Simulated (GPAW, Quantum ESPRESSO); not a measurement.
# NaHO (Cmcm): the O K absorption edge, part 2 of 3

Aim: the O K edge of NaHO (Cmcm) by two routes, a Lanczos recursion (XSpectra) and a sum over empty bands (GPAW), to see which features are robust.

Quantum ESPRESSO 7.5 and GPAW 26.7.0; core-hole supercells, plane-wave PAW LDA.

So far. Step 11 (Excitation energy, O atom 3 (Quantum ESPRESSO)): The total-energy difference is 535.35 eV. With the free-atom term of -8.83 eV for this edge, the photon energy is 526.52 eV. Step 12 (Ground state of the crystal (GPAW)): The mesh shows a gap of 2.89 eV, so the hole is first treated in a charged cell, without the excited electron.

## Step 13: Spectrum without a core hole, O atom 3 (GPAW)

This cheap baseline ignores the attraction of the hole: it shows the absorber's empty states as they are in the ground state. The data set with a hole of occupation 0 only carries the core orbital.

Input file xas.py:

```python
import numpy as np
from ase import Atoms
from ase.parallel import parprint, paropen
from gpaw import GPAW, PW, FermiDirac, Mixer, MixerDif, setup_paths
from gpaw.test import gen
setup_paths.insert(0, '.')
gen('O', name='nch1s', xcname='LDA', corehole=(1, 0, 0), write_xml=True)
from gpaw.mpi import world
world.barrier()

atoms = Atoms('Na2O2H2',
    cell=[[1.68429369, -5.45125842, 0],
     [1.68429369, 5.45125842, 0],
     [0, 0, 3.3531446]],
    scaled_positions=[[0.660689, 0.339311, 0.25],
     [0.339311, 0.660689, 0.75],
     [0.13047435, 0.86952565, 0.75],
     [0.86952565, 0.13047435, 0.25],
     [0.95804366, 0.04195634, 0.25],
     [0.04195634, 0.95804366, 0.75]],
    pbc=True)
atoms.calc = calc = GPAW(legacy_gpaw=True, mode=PW(500, force_complex_dtype=True), xc='LDA', setups={2: 'nch1s'},
    kpts={'size': (8, 8, 7), 'gamma': True}, occupations=FermiDirac(0.02),
    charge=0, mixer=Mixer(0.1, 5, 50), maxiter=150,
    convergence={'density': 0.0001, 'eigenstates': 1e-6}, txt='scf.txt')
energy = atoms.get_potential_energy() + calc.get_reference_energy()
ef = calc.get_fermi_level()
out = dict(energy=energy, fermi=ef, forces=atoms.get_forces().tolist())
parprint(f'all-electron energy {energy:.4f} eV, Fermi level {ef:.4f} eV')
ev = np.array([[calc.get_eigenvalues(k, s) for k in range(len(calc.get_ibz_k_points()))] for s in range(calc.get_number_of_spins())])
out['homo'], out['lumo'], out['counts'] = ev[ev < ef].max(), ev[ev > ef].min(), sorted(set((ev < ef).sum((0, 2)).tolist()))
out['filled'] = (ev[:, 0] < ef).sum(1).tolist()

from ase.units import Ha
from gpaw.xas import dipole_matrix_elements
nb = int(calc.get_number_of_electrons() / 2) + 40
top, nb = nb, nb + 8 + nb // 12
nscf = calc.fixed_density(kpts={'size': (7, 7, 7), 'gamma': True}, nbands=nb,
    convergence={'bands': top, 'eigenstates': 5e-3}, maxiter=60, txt='nscf.txt')
cell = atoms.cell.array
ops = [cell.T @ U.T @ np.linalg.inv(cell.T) for U in nscf.wfs.kd.symmetry.op_scc]
filled = [14]  # bands filled in the ground state, by spin
E = np.arange(-25, 34, 0.1)
fwhm = np.interp(E, [4, 25], [0.9, 3.5])
Y, X, zero, highest = 0, 0, 1e9, 1e9
for spin in range(nscf.get_number_of_spins()):
    wfs = nscf.wfs
    mine = wfs.bd.get_slice()  # this rank's bands
    A = dipole_matrix_elements(wfs.setups[2])
    eps = np.zeros((wfs.kd.nibzkpts, nb))
    d = np.zeros((3, A.shape[1], wfs.kd.nibzkpts, nb), complex)
    for kpt in wfs.kpt_u:
        if kpt.s == spin and 2 in kpt.P_ani:
            eps[kpt.k, mine] = kpt.eps_n * Ha
            d[:, :, kpt.k, mine] = (kpt.weight * wfs.nspins / 2) ** 0.5 * np.inner(A, kpt.P_ani[2])
    world.sum(eps)
    world.sum(d)
    T = np.einsum('amkn,bmkn->abkn', d, d.conj()).real
    T = sum(np.einsum('ai,ijkn,bj->abkn', R, T, R) for R in ops) / len(ops)
    empty = np.ones_like(eps, bool) & (np.arange(nb) >= filled[spin])
    zero, highest = min(zero, eps[empty].min()), min(highest, eps[:, top - 1].min())
    lines = [(eps, T, empty)] if spin == 0 else lines + [(eps, T, empty)]
for eps, T, empty in lines:
    f = np.einsum('aakn->akn', T).reshape(3, -1)
    x = eps.ravel() - zero
    w = np.interp(x, E, fwhm) / 2.35482
    g = np.exp(-0.5 * ((E[:, None] - x) / w) ** 2) / (w * (2 * np.pi) ** 0.5)
    Y = Y + (f * empty.ravel()) @ g.T
    X = X + (f * ~empty.ravel()) @ g.T
out.update(E=E.round(2).tolist(), xas=Y.tolist(), xes=X.tolist(), zero=zero, valid=highest - zero, nk=len(eps), nb=nb)
for i in range(0, len(E), 10):
    parprint(f'{E[i]:7.2f}', *(f'{v:10.3e}' for v in Y[:, i]))
import json
with paropen('out.json', 'w') as f:
    json.dump(out, f)
```

The run is started by

```console
> OMP_NUM_THREADS=1 mpirun -n 4 gpaw python xas.py
```

The O K spectrum, O atom 3, no core hole (energy from the lowest empty level; intensity scaled to a mean of 1 over the first 20 eV; polarised curves are means over the symmetry-equivalent atoms):

| E (eV) | isotropic | ε ∥ x | ε ∥ y | ε ∥ z |
| --- | --- | --- | --- | --- |
| -2.0 | 0.00 | 0.00 | 0.00 | 0.00 |
| -1.5 | 0.00 | 0.00 | 0.00 | 0.00 |
| -1.0 | 0.00 | 0.00 | 0.00 | 0.00 |
| -0.5 | 0.00 | 0.00 | 0.01 | 0.00 |
| 0.0 | 0.02 | 0.01 | 0.05 | 0.01 |
| 0.5 | 0.11 | 0.07 | 0.20 | 0.08 |
| 1.0 | 0.26 | 0.16 | 0.46 | 0.17 |
| 1.5 | 0.44 | 0.29 | 0.73 | 0.31 |
| 2.0 | 0.64 | 0.45 | 0.96 | 0.50 |
| 2.5 | 0.68 | 0.49 | 1.01 | 0.54 |
| 3.0 | 0.86 | 0.62 | 1.22 | 0.74 |
| 3.5 | 0.82 | 0.66 | 1.10 | 0.72 |
| 4.0 | 0.92 | 0.86 | 1.16 | 0.73 |
| 4.5 | 1.01 | 0.92 | 1.34 | 0.77 |
| 5.0 | 0.98 | 0.78 | 1.42 | 0.75 |
| 5.5 | 1.11 | 0.70 | 1.62 | 1.01 |
| 6.0 | 1.66 | 1.00 | 2.22 | 1.75 |
| 6.5 | 2.01 | 1.35 | 2.64 | 2.05 |
| 7.0 | 2.09 | 1.74 | 2.62 | 1.90 |
| 7.5 | 2.06 | 2.04 | 2.25 | 1.89 |
| 8.0 | 1.69 | 1.82 | 1.62 | 1.64 |
| 8.5 | 1.11 | 1.21 | 1.06 | 1.07 |
| 9.0 | 0.70 | 0.73 | 0.72 | 0.65 |
| 9.5 | 0.55 | 0.61 | 0.57 | 0.47 |
| 10.0 | 0.59 | 0.77 | 0.57 | 0.43 |
| 10.5 | 0.71 | 1.03 | 0.62 | 0.47 |
| 11.0 | 0.79 | 1.20 | 0.62 | 0.55 |
| 11.5 | 0.78 | 1.17 | 0.56 | 0.62 |
| 12.0 | 0.77 | 1.03 | 0.57 | 0.70 |
| 12.5 | 0.85 | 0.98 | 0.71 | 0.85 |
| 13.0 | 1.02 | 1.03 | 0.97 | 1.06 |
| 13.5 | 1.18 | 1.06 | 1.26 | 1.22 |
| 14.0 | 1.25 | 0.98 | 1.51 | 1.25 |
| 14.5 | 1.22 | 0.81 | 1.66 | 1.19 |
| 15.0 | 1.15 | 0.66 | 1.68 | 1.10 |
| 15.5 | 1.07 | 0.59 | 1.60 | 1.03 |
| 16.0 | 1.00 | 0.58 | 1.45 | 0.97 |
| 16.5 | 0.94 | 0.60 | 1.30 | 0.91 |
| 17.0 | 0.92 | 0.65 | 1.23 | 0.88 |
| 17.5 | 0.95 | 0.73 | 1.24 | 0.88 |
| 18.0 | 1.02 | 0.84 | 1.31 | 0.91 |
| 18.5 | 1.10 | 0.97 | 1.37 | 0.95 |
| 19.0 | 1.15 | 1.10 | 1.39 | 0.97 |
| 19.5 | 1.17 | 1.20 | 1.36 | 0.95 |
| 20.0 | 1.16 | 1.26 | 1.31 | 0.93 |
| 20.5 | 1.14 | 1.26 | 1.26 | 0.90 |
| 21.0 | 1.12 | 1.21 | 1.24 | 0.90 |
| 21.5 | 1.10 | 1.13 | 1.25 | 0.91 |
| 22.0 | 1.07 | 1.03 | 1.26 | 0.92 |
| 22.5 | 1.04 | 0.94 | 1.25 | 0.93 |
| 23.0 | 1.00 | 0.86 | 1.20 | 0.93 |
| 23.5 | 0.94 | 0.80 | 1.12 | 0.91 |
| 24.0 | 0.88 | 0.76 | 1.00 | 0.87 |
| 24.5 | 0.81 | 0.74 | 0.88 | 0.82 |
| 25.0 | 0.75 | 0.72 | 0.78 | 0.76 |
| 25.5 | 0.70 | 0.70 | 0.69 | 0.70 |
| 26.0 | 0.65 | 0.67 | 0.63 | 0.65 |
| 26.5 | 0.61 | 0.62 | 0.59 | 0.60 |
| 27.0 | 0.57 | 0.57 | 0.57 | 0.56 |
| 27.5 | 0.54 | 0.52 | 0.56 | 0.53 |
| 28.0 | 0.51 | 0.47 | 0.55 | 0.51 |
| 28.5 | 0.50 | 0.45 | 0.54 | 0.50 |
| 29.0 | 0.49 | 0.44 | 0.53 | 0.51 |
| 29.5 | 0.49 | 0.45 | 0.51 | 0.52 |
| 30.0 | 0.49 | 0.45 | 0.48 | 0.54 |
| 30.5 | 0.50 | 0.47 | 0.46 | 0.57 |
| 31.0 | 0.51 | 0.48 | 0.45 | 0.59 |
| 31.5 | 0.52 | 0.50 | 0.45 | 0.61 |
| 32.0 | 0.53 | 0.52 | 0.47 | 0.61 |

Main maxima below 24 eV (height): 3.1 eV (0.87), 7.2 eV (2.10), 14.1 eV (1.25) and 19.5 eV (1.17). 

The same matrix elements for filled bands give the O K emission of O atom 3 (ground-state approximation; energy from the lowest empty level, largest value 1):

| E (eV) | emission |
| --- | --- |
| -24.00 | 0.00 |
| -23.25 | 0.00 |
| -22.50 | 0.00 |
| -21.75 | 0.00 |
| -21.00 | 0.00 |
| -20.25 | 0.01 |
| -19.50 | 0.03 |
| -18.75 | 0.00 |
| -18.00 | 0.00 |
| -17.25 | 0.00 |
| -16.50 | 0.00 |
| -15.75 | 0.00 |
| -15.00 | 0.00 |
| -14.25 | 0.00 |
| -13.50 | 0.00 |
| -12.75 | 0.00 |
| -12.00 | 0.00 |
| -11.25 | 0.00 |
| -10.50 | 0.00 |
| -9.75 | 0.00 |
| -9.00 | 0.01 |
| -8.25 | 0.14 |
| -7.50 | 0.38 |
| -6.75 | 0.27 |
| -6.00 | 0.02 |
| -5.25 | 0.05 |
| -4.50 | 0.52 |
| -3.75 | 0.98 |
| -3.00 | 0.62 |
| -2.25 | 0.04 |
| -1.50 | 0.00 |
| -0.75 | 0.00 |
| 0.00 | 0.00 |
| 0.75 | 0.00 |
| 1.50 | 0.00 |
| 2.25 | 0.00 |
| 3.00 | 0.00 |

Emission maxima: -7.2 eV (0.39) and -3.6 eV (1.00).

## Step 14: Reference energy of the supercell (GPAW)

Total energies of two programs can't be mixed, so the cell and mesh of GPAW's hole run get a reference energy of their own.

Input file scf.py:

```python
import numpy as np
from ase import Atoms
from ase.parallel import parprint, paropen
from gpaw import GPAW, PW, FermiDirac, Mixer, MixerDif, setup_paths
from gpaw.test import gen
setup_paths.insert(0, '.')
gen('O', name='nch1s', xcname='LDA', corehole=(1, 0, 0), write_xml=True)
from gpaw.mpi import world
world.barrier()

atoms = Atoms('Na8O8H8',
    cell=[[1.68429369, -5.45125842, 3.3531446],
     [1.68429369, 5.45125842, 3.3531446],
     [-6.73717477, 0, 0]],
    scaled_positions=[[0.285689, 0.964311, 0.8125],
     [0.785689, 0.464311, 0.0625],
     [0.285689, 0.964311, 0.3125],
     [0.785689, 0.464311, 0.5625],
     [0.214311, 0.535689, 0.9375],
     [0.714311, 0.035689, 0.1875],
     [0.214311, 0.535689, 0.4375],
     [0.714311, 0.035689, 0.6875],
     [0.00547435, 0.74452565, 0.9375],
     [0.50547435, 0.24452565, 0.1875],
     [0.00547435, 0.74452565, 0.4375],
     [0.50547435, 0.24452565, 0.6875],
     [0.49452565, 0.75547435, 0.8125],
     [0.99452565, 0.25547435, 0.0625],
     [0.49452565, 0.75547435, 0.3125],
     [0.99452565, 0.25547435, 0.5625],
     [0.58304366, 0.66695634, 0.8125],
     [0.08304366, 0.16695634, 0.0625],
     [0.58304366, 0.66695634, 0.3125],
     [0.08304366, 0.16695634, 0.5625],
     [0.91695634, 0.83304366, 0.9375],
     [0.41695634, 0.33304366, 0.1875],
     [0.91695634, 0.83304366, 0.4375],
     [0.41695634, 0.33304366, 0.6875]],
    pbc=True)
atoms.calc = calc = GPAW(legacy_gpaw=True, mode=PW(500, force_complex_dtype=True), xc='LDA', setups={8: 'nch1s'},
    kpts={'size': (3, 3, 3), 'gamma': True}, occupations=FermiDirac(0.02),
    charge=0, mixer=Mixer(0.1, 5, 50), maxiter=150,
    convergence={'density': 0.0001, 'eigenstates': 1e-6}, txt='scf.txt')
energy = atoms.get_potential_energy() + calc.get_reference_energy()
ef = calc.get_fermi_level()
out = dict(energy=energy, fermi=ef, forces=atoms.get_forces().tolist())
parprint(f'all-electron energy {energy:.4f} eV, Fermi level {ef:.4f} eV')
ev = np.array([[calc.get_eigenvalues(k, s) for k in range(len(calc.get_ibz_k_points()))] for s in range(calc.get_number_of_spins())])
out['homo'], out['lumo'], out['counts'] = ev[ev < ef].max(), ev[ev > ef].min(), sorted(set((ev < ef).sum((0, 2)).tolist()))
out['filled'] = (ev[:, 0] < ef).sum(1).tolist()
import json
with paropen('out.json', 'w') as f:
    json.dump(out, f)
```

The run is started by

```console
> OMP_NUM_THREADS=1 mpirun -n 4 gpaw python scf.py
```

Reference energy: -51626.024 eV with the cores included.

## Step 15: Spectrum with FCH, O atom 3 (GPAW)

The holes are 6.6 Å apart. The excited electron is left out and a uniform background balances the charge. After the field has converged, empty bands are computed with the density fixed and the dipole matrix elements are summed.

Input file xas.py:

```python
import numpy as np
from ase import Atoms
from ase.parallel import parprint, paropen
from gpaw import GPAW, PW, FermiDirac, Mixer, MixerDif, setup_paths
from gpaw.test import gen
setup_paths.insert(0, '.')
gen('O', name='fch1s', xcname='LDA', corehole=(1, 0, 1), write_xml=True)
from gpaw.mpi import world
world.barrier()

atoms = Atoms('Na8O8H8',
    cell=[[1.68429369, -5.45125842, 3.3531446],
     [1.68429369, 5.45125842, 3.3531446],
     [-6.73717477, 0, 0]],
    scaled_positions=[[0.285689, 0.964311, 0.8125],
     [0.785689, 0.464311, 0.0625],
     [0.285689, 0.964311, 0.3125],
     [0.785689, 0.464311, 0.5625],
     [0.214311, 0.535689, 0.9375],
     [0.714311, 0.035689, 0.1875],
     [0.214311, 0.535689, 0.4375],
     [0.714311, 0.035689, 0.6875],
     [0.00547435, 0.74452565, 0.9375],
     [0.50547435, 0.24452565, 0.1875],
     [0.00547435, 0.74452565, 0.4375],
     [0.50547435, 0.24452565, 0.6875],
     [0.49452565, 0.75547435, 0.8125],
     [0.99452565, 0.25547435, 0.0625],
     [0.49452565, 0.75547435, 0.3125],
     [0.99452565, 0.25547435, 0.5625],
     [0.58304366, 0.66695634, 0.8125],
     [0.08304366, 0.16695634, 0.0625],
     [0.58304366, 0.66695634, 0.3125],
     [0.08304366, 0.16695634, 0.5625],
     [0.91695634, 0.83304366, 0.9375],
     [0.41695634, 0.33304366, 0.1875],
     [0.91695634, 0.83304366, 0.4375],
     [0.41695634, 0.33304366, 0.6875]],
    pbc=True)
atoms.calc = calc = GPAW(legacy_gpaw=True, mode=PW(500, force_complex_dtype=True), xc='LDA', setups={8: 'fch1s'},
    kpts={'size': (3, 3, 3), 'gamma': True}, occupations=FermiDirac(0.02),
    charge=0, mixer=Mixer(0.1, 5, 50), maxiter=150,
    convergence={'density': 0.0001, 'eigenstates': 1e-6}, txt='scf.txt')
energy = atoms.get_potential_energy() + calc.get_reference_energy()
ef = calc.get_fermi_level()
out = dict(energy=energy, fermi=ef, forces=atoms.get_forces().tolist())
parprint(f'all-electron energy {energy:.4f} eV, Fermi level {ef:.4f} eV')
ev = np.array([[calc.get_eigenvalues(k, s) for k in range(len(calc.get_ibz_k_points()))] for s in range(calc.get_number_of_spins())])
out['homo'], out['lumo'], out['counts'] = ev[ev < ef].max(), ev[ev > ef].min(), sorted(set((ev < ef).sum((0, 2)).tolist()))
out['filled'] = (ev[:, 0] < ef).sum(1).tolist()

from ase.units import Ha
from gpaw.xas import dipole_matrix_elements
nb = int(calc.get_number_of_electrons() / 2) + 149
top, nb = nb, nb + 8 + nb // 12
nscf = calc.fixed_density(kpts={'size': (4, 4, 4), 'gamma': True}, nbands=nb,
    convergence={'bands': top, 'eigenstates': 5e-3}, maxiter=60, txt='nscf.txt')
cell = atoms.cell.array
ops = [cell.T @ U.T @ np.linalg.inv(cell.T) for U in nscf.wfs.kd.symmetry.op_scc]
filled = [56]  # bands filled in the ground state, by spin
E = np.arange(-6, 34, 0.1)
fwhm = np.interp(E, [4, 25], [0.9, 3.5])
Y, X, zero, highest = 0, 0, 1e9, 1e9
for spin in range(nscf.get_number_of_spins()):
    wfs = nscf.wfs
    mine = wfs.bd.get_slice()  # this rank's bands
    A = dipole_matrix_elements(wfs.setups[8])
    eps = np.zeros((wfs.kd.nibzkpts, nb))
    d = np.zeros((3, A.shape[1], wfs.kd.nibzkpts, nb), complex)
    for kpt in wfs.kpt_u:
        if kpt.s == spin and 8 in kpt.P_ani:
            eps[kpt.k, mine] = kpt.eps_n * Ha
            d[:, :, kpt.k, mine] = (kpt.weight * wfs.nspins / 2) ** 0.5 * np.inner(A, kpt.P_ani[8])
    world.sum(eps)
    world.sum(d)
    T = np.einsum('amkn,bmkn->abkn', d, d.conj()).real
    T = sum(np.einsum('ai,ijkn,bj->abkn', R, T, R) for R in ops) / len(ops)
    empty = np.ones_like(eps, bool) & (np.arange(nb) >= filled[spin])
    zero, highest = min(zero, eps[empty].min()), min(highest, eps[:, top - 1].min())
    lines = [(eps, T, empty)] if spin == 0 else lines + [(eps, T, empty)]
for eps, T, empty in lines:
    f = np.einsum('aakn->akn', T).reshape(3, -1)
    x = eps.ravel() - zero
    w = np.interp(x, E, fwhm) / 2.35482
    g = np.exp(-0.5 * ((E[:, None] - x) / w) ** 2) / (w * (2 * np.pi) ** 0.5)
    Y = Y + (f * empty.ravel()) @ g.T
    X = X + (f * ~empty.ravel()) @ g.T
out.update(E=E.round(2).tolist(), xas=Y.tolist(), xes=X.tolist(), zero=zero, valid=highest - zero, nk=len(eps), nb=nb)
for i in range(0, len(E), 10):
    parprint(f'{E[i]:7.2f}', *(f'{v:10.3e}' for v in Y[:, i]))
import json
with paropen('out.json', 'w') as f:
    json.dump(out, f)
```

The run is started by

```console
> OMP_NUM_THREADS=1 mpirun -n 4 gpaw python xas.py
```

The O K spectrum, O atom 3, full core hole (charged cell) (energy from the lowest empty level; intensity scaled to a mean of 1 over the first 20 eV; polarised curves are means over the symmetry-equivalent atoms):

| E (eV) | isotropic | ε ∥ x | ε ∥ y | ε ∥ z |
| --- | --- | --- | --- | --- |
| -2.0 | 0.00 | 0.00 | 0.00 | 0.00 |
| -1.5 | 0.00 | 0.00 | 0.00 | 0.00 |
| -1.0 | 0.00 | 0.00 | 0.00 | 0.00 |
| -0.5 | 0.01 | 0.00 | 0.04 | 0.00 |
| 0.0 | 0.16 | 0.01 | 0.47 | 0.01 |
| 0.5 | 0.80 | 0.03 | 2.34 | 0.02 |
| 1.0 | 1.56 | 0.04 | 4.61 | 0.03 |
| 1.5 | 0.87 | 0.05 | 2.50 | 0.05 |
| 2.0 | 0.50 | 0.29 | 0.87 | 0.34 |
| 2.5 | 1.02 | 0.68 | 1.64 | 0.74 |
| 3.0 | 1.02 | 0.72 | 1.49 | 0.84 |
| 3.5 | 1.07 | 0.82 | 1.30 | 1.08 |
| 4.0 | 1.34 | 1.09 | 2.02 | 0.93 |
| 4.5 | 1.61 | 0.97 | 3.00 | 0.87 |
| 5.0 | 1.54 | 0.88 | 2.88 | 0.87 |
| 5.5 | 1.41 | 0.98 | 2.02 | 1.23 |
| 6.0 | 1.59 | 1.33 | 1.64 | 1.80 |
| 6.5 | 1.73 | 1.73 | 1.53 | 1.94 |
| 7.0 | 1.46 | 1.75 | 1.18 | 1.46 |
| 7.5 | 1.11 | 1.44 | 0.86 | 1.04 |
| 8.0 | 0.84 | 1.01 | 0.63 | 0.86 |
| 8.5 | 0.58 | 0.63 | 0.47 | 0.64 |
| 9.0 | 0.42 | 0.44 | 0.41 | 0.42 |
| 9.5 | 0.40 | 0.47 | 0.42 | 0.32 |
| 10.0 | 0.50 | 0.70 | 0.49 | 0.31 |
| 10.5 | 0.66 | 1.00 | 0.60 | 0.37 |
| 11.0 | 0.77 | 1.13 | 0.69 | 0.50 |
| 11.5 | 0.80 | 0.98 | 0.77 | 0.66 |
| 12.0 | 0.85 | 0.78 | 0.94 | 0.83 |
| 12.5 | 0.99 | 0.73 | 1.23 | 1.00 |
| 13.0 | 1.17 | 0.79 | 1.58 | 1.15 |
| 13.5 | 1.29 | 0.83 | 1.82 | 1.22 |
| 14.0 | 1.27 | 0.77 | 1.85 | 1.19 |
| 14.5 | 1.14 | 0.64 | 1.70 | 1.07 |
| 15.0 | 0.98 | 0.53 | 1.46 | 0.95 |
| 15.5 | 0.86 | 0.50 | 1.22 | 0.86 |
| 16.0 | 0.80 | 0.55 | 1.03 | 0.82 |
| 16.5 | 0.79 | 0.65 | 0.93 | 0.80 |
| 17.0 | 0.83 | 0.78 | 0.91 | 0.79 |
| 17.5 | 0.88 | 0.91 | 0.94 | 0.79 |
| 18.0 | 0.94 | 1.02 | 0.98 | 0.80 |
| 18.5 | 0.97 | 1.09 | 1.02 | 0.81 |
| 19.0 | 0.99 | 1.13 | 1.02 | 0.82 |
| 19.5 | 0.98 | 1.13 | 1.00 | 0.80 |
| 20.0 | 0.95 | 1.10 | 0.98 | 0.78 |
| 20.5 | 0.92 | 1.04 | 0.96 | 0.77 |
| 21.0 | 0.89 | 0.95 | 0.95 | 0.76 |
| 21.5 | 0.85 | 0.84 | 0.93 | 0.77 |
| 22.0 | 0.81 | 0.74 | 0.90 | 0.78 |
| 22.5 | 0.76 | 0.65 | 0.85 | 0.77 |
| 23.0 | 0.71 | 0.59 | 0.78 | 0.75 |
| 23.5 | 0.65 | 0.55 | 0.69 | 0.72 |
| 24.0 | 0.60 | 0.53 | 0.60 | 0.67 |
| 24.5 | 0.56 | 0.53 | 0.52 | 0.62 |
| 25.0 | 0.53 | 0.54 | 0.47 | 0.57 |
| 25.5 | 0.50 | 0.54 | 0.43 | 0.54 |
| 26.0 | 0.48 | 0.53 | 0.41 | 0.51 |
| 26.5 | 0.47 | 0.51 | 0.40 | 0.49 |
| 27.0 | 0.45 | 0.47 | 0.41 | 0.47 |
| 27.5 | 0.44 | 0.44 | 0.42 | 0.46 |
| 28.0 | 0.44 | 0.41 | 0.43 | 0.46 |
| 28.5 | 0.44 | 0.40 | 0.44 | 0.47 |
| 29.0 | 0.45 | 0.41 | 0.45 | 0.48 |
| 29.5 | 0.46 | 0.43 | 0.44 | 0.50 |
| 30.0 | 0.47 | 0.45 | 0.44 | 0.53 |
| 30.5 | 0.49 | 0.48 | 0.44 | 0.56 |
| 31.0 | 0.51 | 0.50 | 0.44 | 0.59 |
| 31.5 | 0.53 | 0.53 | 0.46 | 0.60 |
| 32.0 | 0.54 | 0.55 | 0.48 | 0.59 |

Main maxima below 24 eV (height): 1.0 eV (1.56), 2.7 eV (1.09), 4.7 eV (1.63), 6.4 eV (1.74), 13.7 eV (1.30) and 19.0 eV (0.99). 

The hole costs E(hole) − E(ground) = 532.68 eV, and the lowest empty level of the hole cell on the spectrum's mesh lies at 2.10 eV, which puts the zero at 534.78 eV. With the free-atom term of -8.83 eV for this edge, the photon energy is 525.95 eV.

(Continued in part 3 of 3.)

[Logs are printed without paths, hosts, clocks, repeated set-up lines and the standing remarks that a program may print on its own settings, such as how far it seeks lower states.]

[Hosts, paths, dates, database ids (printed as entryN), source tags and the programs' standing remarks are cut or masked in the printed files.]

[Lists of maxima count a maximum above −3 eV only where it reaches 4 % of the highest in the window and stands out from its surroundings by 2 % of it (1.5 % where it reaches 55 %); shoulders and weaker maxima are passed over, and of the rest the first, up to two pre-edge ones and the few strongest are named.]
